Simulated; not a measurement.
## Angle-resolved view of the (100) face of bcc Be (8-atom slab)

Wanted: the bands by layer, the work function or ionisation potential, and valence spectra of the (100) face of bcc Be (8-atom slab).

Method: DFT, PBEsol, plane-wave PAW, default files, scalar-relativistic.

## (1) Set-up

The cell holds 8 atoms: 8 Be. Cell: a = 2.506 Å, b = 2.506 Å, c = 21.772 Å, α = 90.0°, β = 90.0°, γ = 90.0°. It derives from Be. How the cell was made: stoichiometric; both faces alike. Regions: L1, 1 atom (1 Be); L2, 1 atom (1 Be); L3, 1 atom (1 Be); mid, 2 atoms (2 Be); rest, 3 atoms (3 Be). Vacuum lies along c.

## (2) Relaxation

The cut or typed positions aren't at rest, and spectra shift with geometry, so the relaxation comes first. 2 atoms are held to stand for the bulk.

input.yaml reads:

```yaml
crystal:
  lattice:
    - [2.5062419026, 0.0, 0.0]
    - [0.0, 2.5062419026, 0.0]
    - [0.0, 0.0, 21.7718466591]
  atoms:
    - { symbol: Be, position: [1.0, 1.0, 0.701449303] }
    - { symbol: Be, position: [0.5, 0.5, 0.643892359] }
    - { symbol: Be, position: [1.0, 1.0, 0.586335415] }
    - { symbol: Be, position: [0.5, 0.5, 0.528778472] }
    - { symbol: Be, position: [1.0, 1.0, 0.471221528] }
    - { symbol: Be, position: [0.5, 0.5, 0.413664585] }
    - { symbol: Be, position: [1.0, 1.0, 0.356107641] }
    - { symbol: Be, position: [0.5, 0.5, 0.298550697] }
kpoints:
  mp_grid: { grid: [12, 12, 1] }
scf:
  occupations: { method: fermi_dirac, width: 0.05 }
  n_extra_bands: 8
hamiltonian:
  xc: pbesol
  pseudopotentials: { kind: paw }
output:
  forces: true
  write_potential: true
  volumetric_format: []
relax:
  f_tol: 0.03
  max_steps: 45
  constraints: [{ sites: [3, 4] }]
```

The run is started by

```sh
> dft run input.yaml --threads 2 --pin off --max-ram 4096MiB --backend cpu --events-out ev --progress --plain --runs-dir out
```

Numbers of over 12 decimals in the logs are rounded to 6 here.

The log of the run:

```text
scf.n_extra_bands = 8 over 8 filled bands (N_el = 16.0): the run solves 16 bands
Engine: dft, aarch64-unknown-linux-gnu
Pseudopotentials: kind: paw
Pseudopotential: Be, paw, valence charge 2, recommended cutoff 420 eV (normal), Be.paw
Functional definition: PBEsol
  exchange = pbesol_x
  correlation = pbesol_c
Crystal: 8 atoms, lattice volume = 136.754 Å³
Basis set: ecut = 420 eV, 2649 PW (Γ), exchange–correlation on 36×36×300 points (8 copies of the dense FFT grid, shifted against one another)
Bands: 16, of which v1, the nominal top of the filled ones, is band 8 counted from 1 (7 counted from 0)
Symmetry: 16 space group operations
Space group: P4/nmm (ITA 129), of the structure as read, at distance tolerance 5.2e-5 Å
k-points: 28 of 144
Non-local potential: Be, projectors of the file, l = 0: 2, l = 1: 2, l = 2: 1
PAW form: soft (Blöchl's): semilocal exchange-correlation on the pseudo side does not see the compensation charge
PAW frozen core: Be, regenerated for the run's functional, and the local potential with it (the file was generated under x = pbe(κ = 0.804, μ = 0.219515), c = pbe(β = 0.066725))
PAW one-centre angular grid: Be, 110 points (default); XC on 64 Gauss nodes
Initial density: superposition of atomic densities (neutral atoms: chi_scale 0, normalization atom), corrected by the library's trained network
Initial wavefunctions: pseudopotential atomic-orbital guess
Functional: x = pbesol(κ = 0.804, μ = 0.123457), c = pbesol(β = 0.046)
SCF iter   1: F=—  HF=-720.535005 eV  |F-HF|=—  |Δ(HF+E_count)|=         —  Δρ=2.24e-3  dr2=1.04e-2  ethr=1.77e-3  ⟨swp⟩=12.4  Hψ=4781  notcnv=0  defer=6
preconditioner: auto → LDOS  [metal: Δε(μ)=0.075 eV  Ē_g=8.365 eV  σ=0.050 eV  W_gap=0.36  n_scr=12 (ndim 8)  ℏωp=12.7 eV  f_vac=0.407  D(μ)=1.70/eV (n_scr^D=10)  β→1.0]
SCF iter   2: F=—  HF=-720.535294 eV  |F-HF|=—  |Δ(HF+E_count)|=   2.90e-4  Δρ=4.37e-4  dr2=1.27e-3  ethr=6.50e-5  ⟨swp⟩=2.8  Hψ=1100  notcnv=0  defer=39
SCF iter   3: F=—  HF=-720.535180 eV  |F-HF|=—  |Δ(HF+E_count)|=   1.14e-4  Δρ=1.54e-4  dr2=2.63e-4  ethr=7.97e-6  ⟨swp⟩=2.9  Hψ=651  notcnv=0  defer=39
SCF iter   4: F=—  HF=-720.535160 eV  |F-HF|=—  |Δ(HF+E_count)|=   2.07e-5  Δρ=9.46e-5  dr2=5.11e-5  ethr=1.64e-6  ⟨swp⟩=2.2  Hψ=577  notcnv=0  defer=39
iter 5 did not close the SCF: its close was put off for the readings that it lacked (scf_convergence_deferred on its scf_iter line)
SCF iter   5: F=-720.535164 eV  HF=-720.535166 eV  |F-HF|=2.02e-6  |Δ(HF+E_count)|=   6.19e-6  Δρ=2.18e-5  dr2=7.83e-6  ethr=3.19e-7  ⟨swp⟩=2.0  Hψ=603  notcnv=0  defer=39
SCF iter   6: F=-720.535168 eV  HF=-720.535168 eV  |F-HF|=4.01e-8  |Δ(HF+E_count)|=   2.17e-6  Δρ=5.90e-6  dr2=2.29e-7  ethr=4.89e-8  ⟨swp⟩=10.1  Hψ=3194  notcnv=0
SCF 1 converged in 6 iterations: F = -720.535168 eV  dr2 = 2.29e-7
  greatest PAW one-centre occupation: 0.357 electrons in one spin orbital (limit 2), on the Be atom at site 6 (counted from 0), in its partial waves of l = 0
relax step   1: F+E_penalty+E_count = -720.53516796 eV  Δ(F+E_penalty+E_count) = +0.000e0 eV  max|allowed force component| = 2.037e-1 eV/Å  Δτ_max = 0.0000 Å  (6 SCF iters, dr2 threshold 2.25e-5 eV, accepted)
Initial density: handed on by an earlier stage of this run
Initial wavefunctions: those handed on with the density
iter 1 solved again at ethr=4.86e-5 eV; its pass at ethr=3.10e-3 eV (dr2=7.77e-3 eV) is discarded
SCF iter   1: F=—  HF=-720.546404 eV  |F-HF|=—  |Δ(HF+E_count)|=         —  Δρ=1.10e-3  dr2=6.91e-3  ethr=4.86e-5  ⟨swp⟩=2.0  Hψ=2270  notcnv=0  defer=41
preconditioner: auto → LDOS  [metal: Δε(μ)=0.066 eV  Ē_g=8.421 eV  σ=0.050 eV  W_gap=0.31  n_scr=12 (ndim 8)  ℏωp=12.7 eV  f_vac=0.407  D(μ)=1.44/eV (n_scr^D=8)  β→1.0]
SCF iter   2: F=—  HF=-720.545157 eV  |F-HF|=—  |Δ(HF+E_count)|=   1.25e-3  Δρ=5.99e-4  dr2=1.57e-3  ethr=4.32e-5  ⟨swp⟩=2.6  Hψ=724  notcnv=0  defer=41
SCF iter   3: F=—  HF=-720.544651 eV  |F-HF|=—  |Δ(HF+E_count)|=   5.06e-4  Δρ=6.81e-5  dr2=7.65e-5  ethr=9.84e-6  ⟨swp⟩=2.6  Hψ=634  notcnv=0  defer=41
SCF iter   4: F=—  HF=-720.544645 eV  |F-HF|=—  |Δ(HF+E_count)|=   5.67e-6  Δρ=2.53e-5  dr2=7.49e-6  ethr=4.78e-7  ⟨swp⟩=2.1  Hψ=638  notcnv=0  defer=41
SCF iter   5: F=-720.544645 eV  HF=-720.544645 eV  |F-HF|=2.70e-7  |Δ(HF+E_count)|=   4.78e-7  Δρ=8.64e-6  dr2=5.90e-7  ethr=1.62e-8  ⟨swp⟩=11.6  Hψ=3025  notcnv=0
SCF 2 converged in 5 iterations: F = -720.544645 eV  dr2 = 5.90e-7
  greatest PAW one-centre occupation: 0.359 electrons in one spin orbital (limit 2), on the Be atom at site 6 (counted from 0), in its partial waves of l = 0
relax step   2: F+E_penalty+E_count = -720.54464453 eV  Δ(F+E_penalty+E_count) = -9.477e-3 eV  max|allowed force component| = 1.300e-1 eV/Å  Δτ_max = 0.0265 Å  (5 SCF iters, dr2 threshold 2.59e-6 eV, accepted)
SCF iter   1: F=—  HF=-720.556628 eV  |F-HF|=—  |Δ(HF+E_count)|=         —  Δρ=2.29e-3  dr2=5.77e-2  ethr=2.59e-3  ⟨swp⟩=4.9  Hψ=1962  notcnv=0  defer=33
preconditioner: auto → LDOS  [metal: Δε(μ)=0.061 eV  Ē_g=8.498 eV  σ=0.050 eV  W_gap=0.30  n_scr=12 (ndim 8)  ℏωp=12.7 eV  f_vac=0.407  D(μ)=1.21/eV (n_scr^D=8)  β→1.0]
SCF iter   2: F=—  HF=-720.553629 eV  |F-HF|=—  |Δ(HF+E_count)|=   3.00e-3  Δρ=1.49e-3  dr2=2.88e-2  ethr=3.61e-4  ⟨swp⟩=2.6  Hψ=968  notcnv=0  defer=39
SCF iter   3: F=—  HF=-720.549521 eV  |F-HF|=—  |Δ(HF+E_count)|=   4.11e-3  Δρ=1.75e-4  dr2=3.75e-4  ethr=1.80e-4  ⟨swp⟩=2.2  Hψ=578  notcnv=0  defer=39
SCF iter   4: F=—  HF=-720.549431 eV  |F-HF|=—  |Δ(HF+E_count)|=   8.94e-5  Δρ=5.44e-5  dr2=1.08e-5  ethr=2.35e-6  ⟨swp⟩=2.4  Hψ=718  notcnv=0  defer=38
SCF iter   5: F=—  HF=-720.549432 eV  |F-HF|=—  |Δ(HF+E_count)|=   9.00e-7  Δρ=1.86e-5  dr2=2.23e-6  ethr=6.60e-9  ⟨swp⟩=12.5  Hψ=3221  notcnv=0
SCF iter   6: F=-720.549432 eV  HF=-720.549432 eV  |F-HF|=9.40e-8  |Δ(HF+E_count)|=   1.52e-7  Δρ=3.03e-6  dr2=1.12e-7  ethr=6.60e-9  ⟨swp⟩=11.1  Hψ=2898  notcnv=0
SCF 3 converged in 6 iterations: F = -720.549432 eV  dr2 = 1.12e-7
  greatest PAW one-centre occupation: 0.364 electrons in one spin orbital (limit 2), on the Be atom at site 6 (counted from 0), in its partial waves of l = 0
relax step   3: F+E_penalty+E_count = -720.54943188 eV  Δ(F+E_penalty+E_count) = -4.787e-3 eV  max|allowed force component| = 4.614e-2 eV/Å  Δτ_max = 0.0633 Å  (6 SCF iters, dr2 threshold 1.06e-6 eV, accepted)
SCF iter   1: F=—  HF=-720.551055 eV  |F-HF|=—  |Δ(HF+E_count)|=         —  Δρ=7.08e-4  dr2=4.67e-3  ethr=3.61e-4  ⟨swp⟩=3.7  Hψ=1576  notcnv=0  defer=39
preconditioner: auto → LDOS  [metal: Δε(μ)=0.075 eV  Ē_g=8.432 eV  σ=0.050 eV  W_gap=0.36  n_scr=12 (ndim 8)  ℏωp=12.7 eV  f_vac=0.407  D(μ)=1.33/eV (n_scr^D=8)  β→1.0]
SCF iter   2: F=—  HF=-720.550432 eV  |F-HF|=—  |Δ(HF+E_count)|=   6.23e-4  Δρ=3.74e-4  dr2=9.32e-4  ethr=2.92e-5  ⟨swp⟩=2.4  Hψ=879  notcnv=0  defer=39
SCF iter   3: F=—  HF=-720.550233 eV  |F-HF|=—  |Δ(HF+E_count)|=   1.99e-4  Δρ=3.65e-5  dr2=1.55e-5  ethr=5.83e-6  ⟨swp⟩=2.3  Hψ=581  notcnv=0  defer=39
SCF iter   4: F=—  HF=-720.550037 eV  |F-HF|=—  |Δ(HF+E_count)|=   1.95e-4  Δρ=7.70e-6  dr2=4.95e-7  ethr=9.72e-8  ⟨swp⟩=2.4  Hψ=663  notcnv=0  defer=39
SCF iter   5: F=-720.550037 eV  HF=-720.550037 eV  |F-HF|=2.54e-8  |Δ(HF+E_count)|=   8.18e-9  Δρ=2.57e-6  dr2=5.62e-8  ethr=6.25e-10  ⟨swp⟩=11.0  Hψ=2869  notcnv=0
SCF 4 converged in 5 iterations: F = -720.550037 eV  dr2 = 5.62e-8
  greatest PAW one-centre occupation: 0.363 electrons in one spin orbital (limit 2), on the Be atom at site 6 (counted from 0), in its partial waves of l = 0
relax step   4: F+E_penalty+E_count = -720.55003724 eV  Δ(F+E_penalty+E_count) = -6.054e-4 eV  max|allowed force component| = 4.883e-3 eV/Å  Δτ_max = 0.0192 Å  (5 SCF iters, accepted)
NSCF: frozen V_eff on 28 k-points
the band table was solved once a step of the walk had ended and its energy, with any forces and stress, was formed, with the checks that follow a solve (4258 applications of the Hamiltonian). They found nothing against the state; the energy, forces and stress were not computed again (output.eigenvalues in the input reference)
WARN: The output density's exchange-correlation potential varies sharply where the density is thin. Do not read a vacuum level from v_tot or v_xc, or from such a field of the output density. On a cell that repeats whose density bears no net charge and no dipole along the vacuum's axis use v_es (v_loc + v_h of the components); under efield.dipole_correction with no amplitude use v_es + v_field, which holds any externa [...]
SCF converged after 5 iterations
Free energy (F): -720.550037 eV
Harris-Foulkes:  -720.550037 eV  (|F-HF|=2.54e-8)
Internal energy: -720.538113 eV  (E = F + TS)
E sigma→0 (E₀):  -720.544075 eV
Entropy (-TS):   -0.011925 eV (-1.491 meV/atom)
Fermi energy:    2.412632 eV
--- Per-component energies (eV) ---
  E_band       = -49.572099
  E_kinetic    = 163.231040
  E_local      = -3887.728234  (includes V_loc(G=0)·N_el)
  E_nonlocal   = 34.347267
  E_hartree    = 1907.147664
  E_xc         = -154.496332
  E_vxc        = -163.135859  (∫ρ·V_xc dr)
  E_paw        = -457.511785  (= ΣΔE_a)
  E_vpaw       = -10.598119  (= ΣTr[D̂ρ^β])
  E_aug_tail   = -0.000005  (compensation charges beyond the density's cutoff)
  E_ewald      = 1674.396020
  E_core_change = 0.076251  (= ΣΔE_core)
  E_smearing   = -0.011925  (= −TS)
  E_closure    = -0.000000  (closes the sum)
  Σ components = -720.550037   (vs F -720.550037, Δ=0.00e0)
--- Forces (eV/Å), atoms counted from 1 ---
  atom   1  Be     0.00000000     0.00000000    -0.00488316
  atom   2  Be     0.00000000     0.00000000     0.00123648
  atom   3  Be     0.00000000     0.00000000     0.00293468
  atom   4  Be     0.00000000     0.00000000     0.00901356
  atom   5  Be     0.00000000     0.00000000    -0.00901356
  atom   6  Be     0.00000000     0.00000000    -0.00293468
  atom   7  Be     0.00000000     0.00000000    -0.00123648
  atom   8  Be     0.00000000     0.00000000     0.00488316
  max |Σ_I F_I| component: 8.67e-19 eV/Å
--- Band table (eV; the first three rows and the last of 28) ---
  k-point 0: bands = [... 4 lower, -3.7825, -1.7271, 0.3386, 2.4510, 4.4659, 5.7030, 5.9913, 6.6676, ... 4 higher]
  k-point 1: bands = [... 4 lower, -3.6682, -1.6162, 0.4413, 2.5395, 4.5414, 5.3625, 5.8475, 6.2292, ... 4 higher]
  k-point 2: bands = [... 4 lower, -3.3355, -1.3115, 0.6617, 2.3657, 3.6137, 3.9896, 5.4837, 5.9544, ... 4 higher]
  k-point 27: bands = [... 4 lower, -0.0486, -0.0486, 2.0389, 2.0389, 2.8382, 2.8382, 2.9228, 2.9228, ... 4 higher]
--- Relaxed structure (4 steps of the walk, 4 accepted, 0 SCFs on fresh bases) ---
  F+E_penalty+E_count = -720.55003724 eV   max|allowed force component| = 4.883e-3 eV/Å
  atoms:
    - { symbol: Be, position: [1.0, 1.0, 0.698205] }
    - { symbol: Be, position: [0.5, 0.5, 0.643668] }
    - { symbol: Be, position: [1.0, 1.0, 0.586068] }
    - { symbol: Be, position: [0.5, 0.5, 0.528778472] }
    - { symbol: Be, position: [1.0, 1.0, 0.471221528] }
    - { symbol: Be, position: [0.5, 0.5, 0.413932] }
    - { symbol: Be, position: [1.0, 1.0, 0.356332] }
    - { symbol: Be, position: [0.5, 0.5, 0.301795] }
```

Run time: 8.7 s. Hardware: 2 threads of Arm Neoverse V1, shared host; peak memory 0.39 GiB.

The steps of the relaxation:

| step | energy less that of the first step (eV) | largest force component (eV/Å) |
| --- | --- | --- |
| 1 | 0.0000 | 0.2037 |
| 2 | -0.0095 | 0.1300 |
| 3 | -0.0143 | 0.0461 |
| 4 | -0.0149 | 0.0049 |

Forces are held to the 16 operations that the run works with; a distortion that breaks them can't arise in this run.

The atoms that moved most (Å):

| atom | dx | dy | dz | length |
| --- | --- | --- | --- | --- |
| Be1 | 0.000 | 0.000 | -0.071 | 0.071 |
| Be8 | 0.000 | 0.000 | 0.071 | 0.071 |
| Be6 | 0.000 | 0.000 | 0.006 | 0.006 |
| Be3 | 0.000 | 0.000 | -0.006 | 0.006 |

Numbers from this step:

```yaml
free_energy: -720.5500 eV
energy_at_zero_smearing: -720.5441 eV
smearing_term_ts: 0.01192 eV
fermi_energy: 2.413 eV
symmetry_operations: 16
work_function_upper_face: 3.351 eV
work_function_lower_face: 3.351 eV
```

The relaxation ends 1.9 meV an atom lower, with a largest force component of 0.0049 eV/Å on the free atoms.

## (3) Layer-resolved bands, DOS and potential

This is the main run. States are solved along the surface zone's path and weighed by where they lie along the normal, since photoemission sees the top layers.

input.yaml reads:

```yaml
crystal:
  lattice:
    - [2.5062419026, 0.0, 0.0]
    - [0.0, 2.5062419026, 0.0]
    - [0.0, 0.0, 21.7718466591]
  atoms:
    - { symbol: Be, position: [1.0, 1.0, 0.6982047959] }
    - { symbol: Be, position: [0.5, 0.5, 0.6436678971] }
    - { symbol: Be, position: [1.0, 1.0, 0.5860676281] }
    - { symbol: Be, position: [0.5, 0.5, 0.528778472] }
    - { symbol: Be, position: [1.0, 1.0, 0.471221528] }
    - { symbol: Be, position: [0.5, 0.5, 0.4139323719] }
    - { symbol: Be, position: [1.0, 1.0, 0.3563321029] }
    - { symbol: Be, position: [0.5, 0.5, 0.3017952041] }
kpoints:
  mp_grid: { grid: [14, 14, 1] }
scf:
  occupations: { method: fermi_dirac, width: 0.05 }
  n_extra_bands: 8
hamiltonian:
  xc: pbesol
  pseudopotentials: { kind: paw }
output:
  forces: true
  write_potential: true
  volumetric_format: []
  efg: { contact_densities: true }
  dos:
    projected: true
    de: 0.05
    e_range: [-30, 12]
    method: { smearing: { sigma: 0.15, scheme: gaussian } }
  eigenstates:
    kpoints:
      - [0.5, 0.5, 0.0]
      - [0.475, 0.475, 0.0]
      - [0.45, 0.45, 0.0]
      - [0.425, 0.425, 0.0]
      - [0.4, 0.4, 0.0]
      - [0.375, 0.375, 0.0]
      # [... 40 more points ...]
      - [0.5, 0.42857143, 0.0]
      - [0.5, 0.46428571, 0.0]
    e_range: [-8.0, 4.0]
    unfold:
      supercell_matrix: [[1, 0, 0], [0, 1, 0], [0, 0, 1]]
      layers:
        axis: 3
        edges: [0.114827, 0.428054, 0.442443, 0.557557, 0.571946, 0.885173]
```

The log of the run:

```text
[...]
Crystal: 8 atoms, lattice volume = 136.754 Å³
Basis set: ecut = 420 eV, 2649 PW (Γ), exchange–correlation on 36×36×300 points (8 copies of the dense FFT grid, shifted against one another)
Bands: 16, of which v1, the nominal top of the filled ones, is band 8 counted from 1 (7 counted from 0)
Symmetry: 16 space group operations
[...]
k-points: 36 of 196
[...]
SCF iter   1: F=—  HF=-720.561539 eV  |F-HF|=—  |Δ(HF+E_count)|=         —  Δρ=2.37e-3  dr2=1.72e-2  ethr=1.77e-3  ⟨swp⟩=11.9  Hψ=6093  notcnv=0  defer=7
[...]
SCF iter   6: F=-720.562235 eV  HF=-720.562235 eV  |F-HF|=2.32e-8  |Δ(HF+E_count)|=   8.49e-7  Δρ=3.37e-6  dr2=2.88e-8  ethr=6.25e-10  ⟨swp⟩=15.4  Hψ=5317  notcnv=0
SCF 1 converged in 6 iterations: F = -720.562235 eV  dr2 = 2.88e-8
[...]
NSCF: frozen V_eff on 48 k-points
[...]
SCF converged after 6 iterations
Free energy (F): -720.562235 eV
[...]
Internal energy: -720.555935 eV  (E = F + TS)
E sigma→0 (E₀):  -720.559085 eV
Entropy (-TS):   -0.006301 eV (-0.788 meV/atom)
Fermi energy:    2.381425 eV
[...]
--- Forces (eV/Å), atoms counted from 1 ---
  atom   1  Be     0.00000000     0.00000000    -0.05697275
  atom   2  Be     0.00000000     0.00000000    -0.04872832
  atom   3  Be    -0.00000000     0.00000000     0.00506459
  atom   4  Be     0.00000000     0.00000000     0.00292448
  atom   5  Be     0.00000000     0.00000000    -0.00292448
  atom   6  Be    -0.00000000     0.00000000    -0.00506459
  atom   7  Be     0.00000000     0.00000000     0.04872832
  atom   8  Be     0.00000000     0.00000000     0.05697275
  max |Σ_I F_I| component: 6.94e-18 eV/Å
--- PAW observables at the nuclei: V_zz in 10²¹ V/m², potentials from the cell's mean, atoms counted from 1 ---
  atom   1  Be V_zz =    +0.475252   η = 0.0000   by run symmetry: allowed
            electrostatic potential = -234.905964 V   contact ρ = 235.566839 e/Å³
  atom   2  Be V_zz =    +0.037379   η = 0.0000   by run symmetry: allowed
            electrostatic potential = -236.155312 V   contact ρ = 235.660927 e/Å³
  atom   3  Be V_zz =    +0.019109   η = 0.0000   by run symmetry: allowed
            electrostatic potential = -235.734125 V   contact ρ = 235.556388 e/Å³
  atom   4  Be V_zz =    -0.022930   η = 0.0000   by run symmetry: allowed
            electrostatic potential = -235.822876 V   contact ρ = 235.524361 e/Å³
  atom   5  Be V_zz =    -0.022930   η = 0.0000   by run symmetry: allowed
            electrostatic potential = -235.822876 V   contact ρ = 235.524361 e/Å³
  atom   6  Be V_zz =    +0.019109   η = 0.0000   by run symmetry: allowed
            electrostatic potential = -235.734125 V   contact ρ = 235.556388 e/Å³
  atom   7  Be V_zz =    +0.037379   η = 0.0000   by run symmetry: allowed
            electrostatic potential = -236.155312 V   contact ρ = 235.660927 e/Å³
  atom   8  Be V_zz =    +0.475252   η = 0.0000   by run symmetry: allowed
            electrostatic potential = -234.905964 V   contact ρ = 235.566839 e/Å³
--- Band table (eV; the first three rows and the last of 36) ---
  k-point 0: bands = [... 4 lower, -3.7297, -1.6852, 0.3717, 2.4801, 4.4944, 5.6765, 5.9572, 6.7601, ... 4 higher]
  k-point 1: bands = [... 4 lower, -3.6454, -1.6030, 0.4486, 2.5490, 4.5561, 5.6860, 5.7835, 6.1928, ... 4 higher]
  k-point 2: bands = [... 4 lower, -3.3977, -1.3705, 0.6394, 2.6037, 4.0507, 4.3768, 5.5714, 6.1874, ... 4 higher]
  k-point 35: bands = [... 4 lower, 0.0152, 0.0152, 2.1012, 2.1012, 2.9210, 2.9210, 3.0062, 3.0062, ... 4 higher]
```

Run time: 7.8 s. Hardware: 2 threads; peak memory 0.41 GiB.

In the SCF lines HF is the Harris–Foulkes energy and dr2 the Hartree energy of the density residual, in eV; the loop may stop once dr2 is under the threshold and the program's other checks hold. Hψ counts applications of the Hamiltonian.

This step gave:

```yaml
free_energy: -720.5622 eV
energy_at_zero_smearing: -720.5591 eV
smearing_term_ts: 0.006301 eV
fermi_energy: 2.381 eV
zero_of_energy: Fermi level
share_of_occupied_states_in_no_projected_shell: 0.3831 of the occupied states in the window
dos_at_the_fermi_level: 0.8639 states/eV/cell
work_function_upper_face: 3.313 eV
work_function_lower_face: 3.313 eV
```

[end of part 1 of 3]

[Logs are printed without paths, hosts, clocks, repeated set-up lines and the standing remarks that a program may print on its own settings, such as how far it seeks lower states.]

[Hosts, paths, dates, database ids (printed as entryN), source tags and the programs' standing remarks are cut or masked in the printed files.]

[Maps of the electrostatic potential energy from the program leave out the sawtooth potential of an applied field or a dipole correction, so their vacuum need not be flat; work functions include it.]
